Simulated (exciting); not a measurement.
Consider Be3N2, space group P6_3/mmc.

```cif
data_structure
_symmetry_space_group_name_H-M 'P 1'
_symmetry_Int_Tables_number 1
_cell_length_a 2.8417
_cell_length_b 2.8417
_cell_length_c 9.7468
_cell_angle_alpha 90.000
_cell_angle_beta 90.000
_cell_angle_gamma 120.000
_cell_volume 68.16
loop_
_atom_site_label
_atom_site_type_symbol
_atom_site_fract_x
_atom_site_fract_y
_atom_site_fract_z
_atom_site_occupancy
N1 N 0.66667 0.33333 0.75000 1
N2 N 0.33333 0.66667 0.25000 1
N3 N 0.00000 0.00000 0.50000 1
N4 N 0.00000 0.00000 0.00000 1
Be5 Be 0.00000 0.00000 0.75000 1
Be6 Be 0.00000 0.00000 0.25000 1
Be7 Be 0.33333 0.66667 0.42151 1
Be8 Be 0.66667 0.33333 0.92151 1
Be9 Be 0.66667 0.33333 0.57849 1
Be10 Be 0.33333 0.66667 0.07849 1
```

Absorber: atom 1, with 3 Be at 1.64 Å and 2 Be at 1.67 Å (trigonal bipyramidal, site symmetry -6m2). Method: exciting, all-electron LAPW+lo, LDA, exchange and screened direct term (singlet BSE), 6×6×1 shifted k points, 25 conduction bands, |G+q| up to 3 bohr⁻¹, full RPA screening with nempty = 50, Lorentzian half width 0.45 eV.

**Question.** Predict the N K near-edge structure at this level.

Bound core exciton? Undecided on this mesh: the first bright state (over 5 % of the brightest) lies at 0.61 eV from the Kohn–Sham onset and at -0.65 eV from the lowest bare transition of its own mesh; weaker or dark states reach down to 0.49 eV. Maxima (height): 1.7 eV (0.69), 4.3 eV (0.71), 5.9 eV (1.00) and 10.0 eV (0.55).

Energy from the Kohn–Sham onset, core level to the lowest empty state found on the meshes used; Im ε in relative units:

```csv
E (eV),Im ε
-3.0,0.02
-2.5,0.03
-2.0,0.04
-1.5,0.05
-1.0,0.06
-0.5,0.10
0.0,0.18
0.5,0.39
1.0,0.57
1.5,0.68
2.0,0.68
2.5,0.66
3.0,0.65
3.5,0.57
4.0,0.61
4.5,0.69
5.0,0.68
5.5,0.82
6.0,1.00
6.5,0.94
7.0,0.91
7.5,0.75
8.0,0.59
8.5,0.53
9.0,0.50
9.5,0.50
10.0,0.55
10.5,0.49
11.0,0.42
11.5,0.36
12.0,0.32
12.5,0.32
13.0,0.32
13.5,0.37
```

With 36 k points the binding energies are rough, and fine structure above the first lines is partly noise of the mesh. The kernel cutoff is low for a compact core orbital, so the effect of exchange is a lower bound. The zero comes from the unshifted 6×6×2 ground-state mesh; it is exact only where the band minimum lies on that mesh. The Kohn–Sham onset, 374 eV, is no photon energy: the scale needs a rigid shift. No quasiparticle correction widens the gap or stretches the bands. Vibrations and energy-dependent lifetimes are left out. The structure is a Materials Project entry, computed there, and may be a hypothetical form.

Run times and hardware (exciting, LDA, LAPW, Be3N2, 10 atoms), all on 2 MPI ranks of Arm Neoverse V1, shared host:

| run | k-mesh | empty bands | wall time |
| --- | --- | --- | --- |
| SCF | 6×6×2 | – | 1.9 min |
| core-level BSE, from stored matrix elements | 6×6×1 | 25 | 10 min |

Each time is that of one step. Some steps read the files of earlier runs, which need not all be listed here.

[Banner, clock and machine lines of the logs are left out without a mark of their own.]

[Logs are printed without paths, hosts, clocks, repeated set-up lines and the standing remarks that a program may print on its own settings, such as how far it seeks lower states.]

[Hosts, paths, dates, database ids (printed as entryN), source tags and the programs' standing remarks are cut or masked in the printed files.]
